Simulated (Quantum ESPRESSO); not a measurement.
**Li2O (Fm-3m): Raman and infrared activity**

Aim: Raman and infrared lines of Li2O (Fm-3m).

Calculated with Quantum ESPRESSO 8.0 development, patched; DFT LDA, scalar-relativistic, plane waves, PseudoDojo norm-conserving pseudopotentials.

Experimental background.

“Metastable Cation-Disordered Niobium Tungsten Oxides as Li-ion Battery Anode Materials” (2023, arxiv:2306.08735) reports for Li2O, antifluorite, by Raman spectroscopy (reference compound, spectrum in the supplementary information): Raman mode (T2g) about 520 cm⁻¹ [reference compound quoted in passing for comparison; spectrum shown only in the …].

## (1) The starting structure

The structure is cubic, space group Fm-3m (No. 225). The conventional cell has a = 4.610 Å, b = 4.610 Å, c = 4.610 Å, α = 90.00°, β = 90.00°, γ = 90.00°. Nearest to Li lie 4 O at 2.00 Å. Nearest to O lie 8 Li at 2.00 Å. Farther neighbours and most contacts between anions are not listed.

## (2) A probe with smearing

A cheap run with smearing and empty bands tells whether the crystal has a gap, which decides between fixed occupations and smearing later on.

The input, probe.in:

```
 &control
    calculation='scf',
    prefix='x',
    outdir='./tmp',
    pseudo_dir='./pseudo',
    tprnfor=.true.,
    tstress=.true.,
    verbosity='high',
 /
 &system
    ibrav=0,
    nat=3,
    ntyp=2,
    ecutwfc=84.0,
    occupations='smearing',
    smearing='gaussian',
    degauss=0.01,
 /
 &electrons
    conv_thr=1.0d-07,
    mixing_beta=0.7,
    electron_maxstep=100,
 /
ATOMIC_SPECIES
 Li      6.9400  Li.upf
 O      15.9990  O.upf
CELL_PARAMETERS angstrom
    -2.305000000    0.000000000    2.305000000
     0.000000000    2.305000000    2.305000000
    -2.305000000    2.305000000    0.000000000
ATOMIC_POSITIONS crystal
 Li     0.750000000   0.750000000   0.750000000
 Li     0.250000000   0.250000000   0.250000000
 O      0.000000000   0.000000000   0.000000000
K_POINTS automatic
 6 6 6 0 0 0
```

Run with:

```bash
OMP_NUM_THREADS=1 mpirun -n 4 pw.x -nk 4 -in probe.in > probe.out
```

Log:

```text
[banners, grids, parts of the stress and lines that vanish by symmetry left out]
Program PWSCF v.8.0dev
     Message from routine setup:
     using ibrav=0 with symmetry is DISCOURAGED, use correct ibrav instead
[...]
kinetic-energy cutoff     =      84.0000  Ry
     charge density cutoff     =     336.0000  Ry
     scf convergence threshold =      1.0E-07
[...]
Exchange-correlation= SLA-PW-NOGX-NOGC
                           (   1   4   0   0   0   0   0)
[...]
48 Sym. Ops., with inversion, found
[...]
(     0          1          0      )
                  (     0          0          1      )
[...]
(  0.0000000  1.0000000  0.0000000 )
                  (  0.0000000  0.0000000  1.0000000 )
[...]
(     1          0         -1      )
                  (     0          0         -1      )
[...]
(     0          1         -1      )
                  (     0          1          0      )
[...]
( -1.0000000  0.0000000  0.0000000 )
                  (  0.0000000  1.0000000  0.0000000 )
[...]
number of k points=    16  Gaussian smearing, width (Ry)=  0.0100
[...]
End of self-consistent calculation
[...]
the Fermi energy is     3.6563 ev
!    total energy              =     -61.75119427 Ry
[...]
convergence has been achieved in   7 iterations
[...]
atom    1 type  1   force =    -0.00000000    0.00000000    0.00000000
     atom    2 type  1   force =     0.00000000    0.00000000    0.00000000
     atom    3 type  2   force =    -0.00000000   -0.00000000   -0.00000000
[...]
Total force =     0.000000     Total SCF correction =     0.000000
[...]
total   stress  (Ry/bohr**3)                   (kbar)     P=      -63.88
[...]
XML data file, charge density, pseudopotentials, collected wavefunctions

   JOB DONE.
```

Run time: 3.5 s. Hardware: 4 MPI ranks of Intel Xeon at 2.70GHz, shared host.

Numbers from this step:

```
volume per atom   : 8.164 Å³
pressure          : -6.388 GPa
gap on the k-mesh : 4.840 eV
```

A gap of 4.8 eV opens on this mesh, so the crystal is taken as an insulator; the start stands at -6.4 GPa.

## (3) Relaxation

The relaxation runs at a cutoff a fifth above that of the response, since stress converges more slowly with the basis than frequencies do. Forces and stress are brought to rest with tight thresholds.

The input, relax.in:

```
 &control
    calculation='vc-relax',
    prefix='x',
    outdir='./tmp',
    pseudo_dir='./pseudo',
    tprnfor=.true.,
    tstress=.true.,
    forc_conv_thr=2.0d-05,
    etot_conv_thr=1.0d-07,
    nstep=40,
 /
 &system
    ibrav=0,
    nat=3,
    ntyp=2,
    ecutwfc=101,
    occupations='fixed',
    nbnd=8,
 /
 &electrons
    conv_thr=1.0d-11,
    mixing_beta=0.7,
    electron_maxstep=100,
 /
 &ions
 /
 &cell
    press_conv_thr=0.2,
 /
ATOMIC_SPECIES
 Li      6.9400  Li.upf
 O      15.9990  O.upf
CELL_PARAMETERS angstrom
    -2.305000000    0.000000000    2.305000000
     0.000000000    2.305000000    2.305000000
    -2.305000000    2.305000000    0.000000000
ATOMIC_POSITIONS crystal
 Li     0.750000000   0.750000000   0.750000000
 Li     0.250000000   0.250000000   0.250000000
 O      0.000000000   0.000000000   0.000000000
K_POINTS automatic
 8 8 8 0 0 0
```

Run with:

```bash
OMP_NUM_THREADS=1 mpirun -n 4 pw.x -nk 4 -in relax.in > relax.out
```

Log:

```text
[banners, grids, parts of the stress and lines that vanish by symmetry left out]
[banner, memory and clock lines left out]
Program PWSCF v.8.0dev

[...]
kinetic-energy cutoff     =     101.0000  Ry
     charge density cutoff     =     404.0000  Ry
     scf convergence threshold =      1.0E-11
[...]
energy convergence thresh.=      1.0E-07
     force convergence thresh. =      2.0E-05
     press convergence thresh. =      2.0E-01
     Exchange-correlation= SLA-PW-NOGX-NOGC
                           (   1   4   0   0   0   0   0)
[...]
48 Sym. Ops., with inversion, found
[...]
number of k points=    29
[...]
End of self-consistent calculation
[...]
highest occupied, lowest unoccupied level (ev):     2.4691    7.3098
!    total energy              =     -61.75122325 Ry
[...]
convergence has been achieved in  11 iterations
[...]
atom    1 type  1   force =    -0.00000000   -0.00000000    0.00000000
     atom    2 type  1   force =     0.00000000    0.00000000    0.00000000
     atom    3 type  2   force =     0.00000000    0.00000000    0.00000000
     Total force =     0.000000     Total SCF correction =     0.000000
[...]
total   stress  (Ry/bohr**3)                   (kbar)     P=      -63.35
[...]
number of bfgs steps    =   0
[...]
CELL_PARAMETERS (angstrom)
[...]
ATOMIC_POSITIONS (crystal)
Li               0.7500000000        0.7500000000        0.7500000000
Li               0.2500000000        0.2500000000        0.2500000000
O               -0.0000000000        0.0000000000       -0.0000000000
[...]
New effective cutoffs (rho, wfc):  412.50  103.19
[...]
End of self-consistent calculation
[...]
highest occupied, lowest unoccupied level (ev):     2.6910    7.5915
!    total energy              =     -61.75308244 Ry
[...]
convergence has been achieved in   6 iterations
[...]
atom    1 type  1   force =     0.00000000    0.00000000   -0.00000000
     atom    2 type  1   force =    -0.00000000   -0.00000000    0.00000000
     atom    3 type  2   force =     0.00000000    0.00000000    0.00000000
     Total force =     0.000000     Total SCF correction =     0.000000
[...]
total   stress  (Ry/bohr**3)                   (kbar)     P=      -39.55
[...]
number of bfgs steps    =   1
[...]
CELL_PARAMETERS (angstrom)
[...]
ATOMIC_POSITIONS (crystal)
Li               0.7500000000        0.7500000000        0.7500000000
[...]
New effective cutoffs (rho, wfc):  426.31  106.65
[...]
End of self-consistent calculation
[...]
highest occupied, lowest unoccupied level (ev):     3.0449    8.0351
!    total energy              =     -61.75407928 Ry
[...]
convergence has been achieved in   8 iterations
[...]
atom    1 type  1   force =    -0.00000000   -0.00000000   -0.00000000
     atom    2 type  1   force =     0.00000000    0.00000000    0.00000000
     atom    3 type  2   force =     0.00000000    0.00000000    0.00000000
     Total force =     0.000000     Total SCF correction =     0.000000
[...]
total   stress  (Ry/bohr**3)                   (kbar)     P=        3.28
[...]
number of bfgs steps    =   2
[...]
CELL_PARAMETERS (angstrom)
[...]
ATOMIC_POSITIONS (crystal)
[...]
New effective cutoffs (rho, wfc):  425.25  106.38
[...]
End of self-consistent calculation
[...]
highest occupied, lowest unoccupied level (ev):     3.0177    8.0012
!    total energy              =     -61.75408512 Ry
[...]
convergence has been achieved in   5 iterations
[...]
atom    1 type  1   force =     0.00000000   -0.00000000   -0.00000000
     atom    2 type  1   force =    -0.00000000    0.00000000   -0.00000000
     atom    3 type  2   force =     0.00000000    0.00000000    0.00000000
     Total force =     0.000000     Total SCF correction =     0.000000
[...]
total   stress  (Ry/bohr**3)                   (kbar)     P=       -0.23
[...]
number of bfgs steps    =   3
[...]
CELL_PARAMETERS (angstrom)
[...]
ATOMIC_POSITIONS (crystal)
[...]
New effective cutoffs (rho, wfc):  425.32  106.40
[...]
End of self-consistent calculation
[...]
highest occupied, lowest unoccupied level (ev):     3.0195    8.0034
!    total energy              =     -61.75408515 Ry
[...]
convergence has been achieved in   4 iterations
[...]
atom    1 type  1   force =    -0.00000000   -0.00000000    0.00000000
     atom    2 type  1   force =     0.00000000    0.00000000    0.00000000
     atom    3 type  2   force =    -0.00000000    0.00000000    0.00000000
     Total force =     0.000000     Total SCF correction =     0.000000
[...]
total   stress  (Ry/bohr**3)                   (kbar)     P=       -0.00
[...]
bfgs converged in   5 scf cycles and   4 bfgs steps
[...]
End of BFGS Geometry Optimization
     Final enthalpy           =     -61.7540851516 Ry
     File ./tmp/x.bfgs deleted, as requested
[...]
CELL_PARAMETERS (angstrom)
[...]
ATOMIC_POSITIONS (crystal)
[...]
Li               0.2500000000        0.2500000000        0.2500000000
O               -0.0000000000        0.0000000000       -0.0000000000
[...]
Final scf calculation at the relaxed structure.
[...]
kinetic-energy cutoff     =     101.0000  Ry
     charge density cutoff     =     404.0000  Ry
     scf convergence threshold =      1.0E-13
[...]
press convergence thresh. =      2.0E-01
     Exchange-correlation= SLA-PW-NOGX-NOGC
                           (   1   4   0   0   0   0   0)
[...]
48 Sym. Ops., with inversion, found
[...]
number of k points=    29
[...]
End of self-consistent calculation
[...]
highest occupied, lowest unoccupied level (ev):     3.0195    8.0034
!    total energy              =     -61.75408279 Ry
[...]
convergence has been achieved in  13 iterations
[...]
atom    1 type  1   force =     0.00000000   -0.00000000    0.00000000
     atom    2 type  1   force =     0.00000000    0.00000000    0.00000000
     atom    3 type  2   force =    -0.00000000   -0.00000000    0.00000000
     Total force =     0.000000     Total SCF correction =     0.000000
[...]
total   stress  (Ry/bohr**3)                   (kbar)     P=       -0.01
[...]
XML data file, charge density, pseudopotentials, collected wavefunctions
```

Run time: 21 s. Hardware: 4 MPI ranks; 82 s of CPU time.

Step by step:

| step | energy less that of the first step (eV) | largest force (eV/Å) | pressure (GPa) | volume (Å³) |
| --- | --- | --- | --- | --- |
| 1 | 0.0000 | 0.0000 | -6.33 | 24.49 |
| 2 | -0.0253 | 0.0000 | -3.95 | 23.71 |
| 3 | -0.0389 | 0.0000 | 0.33 | 22.57 |
| 4 | -0.0389 | 0.0000 | -0.02 | 22.65 |
| 5 | -0.0389 | 0.0000 | 0.00 | 22.65 |
| 6 | -0.0389 | 0.0000 | 0.00 | 22.65 |

| conventional cell, symmetrised | before | after | change |
| --- | --- | --- | --- |
| a (Å) | 4.610 | 4.491 | -2.6 % |
| b (Å) | 4.610 | 4.491 | -2.6 % |
| c (Å) | 4.610 | 4.491 | -2.6 % |
| volume (Å³/atom) | 8.16 | 7.55 | -7.5 % |

The relaxed structure:

```
CELL_PARAMETERS angstrom
-2.24555 0.00000 2.24555
0.00000 2.24555 2.24555
-2.24555 2.24555 0.00000
ATOMIC_POSITIONS crystal
Li 0.75000 0.75000 0.75000
Li 0.25000 0.25000 0.25000
O 0.00000 0.00000 0.00000
```

The last row of the table of steps is pw.x's closing run on a basis chosen anew for the final cell, so its energy can jump.

Numbers from this step:

* volume per atom: 7.549 Å³
* pressure: -0.001 GPa
* gap on the k-mesh: 4.984 eV

The volume changes by -7.5 % from the cell with which this run began.

## (4) Self-consistent run for the response

The response is built on this ground state, so it is converged far tighter than an energy would need. With a gap, occupations are fixed, which also allows the response to an electric field.

The input, scf.in:

```
 &control
    calculation='scf',
    prefix='x',
    outdir='./tmp',
    pseudo_dir='./pseudo',
    tprnfor=.true.,
    tstress=.true.,
 /
 &system
    ibrav=0,
    nat=3,
    ntyp=2,
    ecutwfc=84.0,
    occupations='fixed',
    nbnd=8,
 /
 &electrons
    conv_thr=1.0d-12,
    mixing_beta=0.7,
    electron_maxstep=100,
 /
ATOMIC_SPECIES
 Li      6.9400  Li.upf
 O      15.9990  O.upf
CELL_PARAMETERS angstrom
    -2.245547870    0.000000000    2.245547870
     0.000000000    2.245547870    2.245547870
    -2.245547870    2.245547870    0.000000000
ATOMIC_POSITIONS crystal
 Li     0.750000000   0.750000000   0.750000000
 Li     0.250000000   0.250000000   0.250000000
 O      0.000000000   0.000000000   0.000000000
K_POINTS automatic
 8 8 8 0 0 0
```

Run with:

```bash
OMP_NUM_THREADS=1 mpirun -n 4 pw.x -nk 4 -in scf.in > scf.out
```

Log:

```text
[banners, grids, parts of the stress and lines that vanish by symmetry left out]
[banner, memory and clock lines left out]
Program PWSCF v.8.0dev

[...]
kinetic-energy cutoff     =      84.0000  Ry
     charge density cutoff     =     336.0000  Ry
     scf convergence threshold =      1.0E-12
[...]
Exchange-correlation= SLA-PW-NOGX-NOGC
                           (   1   4   0   0   0   0   0)
[...]
48 Sym. Ops., with inversion, found
[...]
number of k points=    29
[...]
End of self-consistent calculation
[...]
highest occupied, lowest unoccupied level (ev):     3.0195    8.0034
!    total energy              =     -61.75405748 Ry
[...]
convergence has been achieved in  12 iterations
[...]
atom    1 type  1   force =    -0.00000000   -0.00000000    0.00000000
     atom    2 type  1   force =    -0.00000000   -0.00000000   -0.00000000
     atom    3 type  2   force =     0.00000000   -0.00000000    0.00000000
     Total force =     0.000000     Total SCF correction =     0.000000
[...]
total   stress  (Ry/bohr**3)                   (kbar)     P=       -0.32
[...]
XML data file, charge density, pseudopotentials, collected wavefunctions
```

Run time: 4.1 s. Hardware: 4 MPI ranks.

This step gave:

```yaml
pressure: -0.032 GPa
```

The cell stands at -0.032 GPa, close enough for phonons.

[end of part 1 of 2]

[Host names and launcher messages were left out of these logs when they were recorded.]

[Logs are printed without paths, hosts, clocks, repeated set-up lines and the standing remarks that a program may print on its own settings, such as how far it seeks lower states.]

[Hosts, paths, dates, database ids (printed as entryN), source tags and the programs' standing remarks are cut or masked in the printed files.]
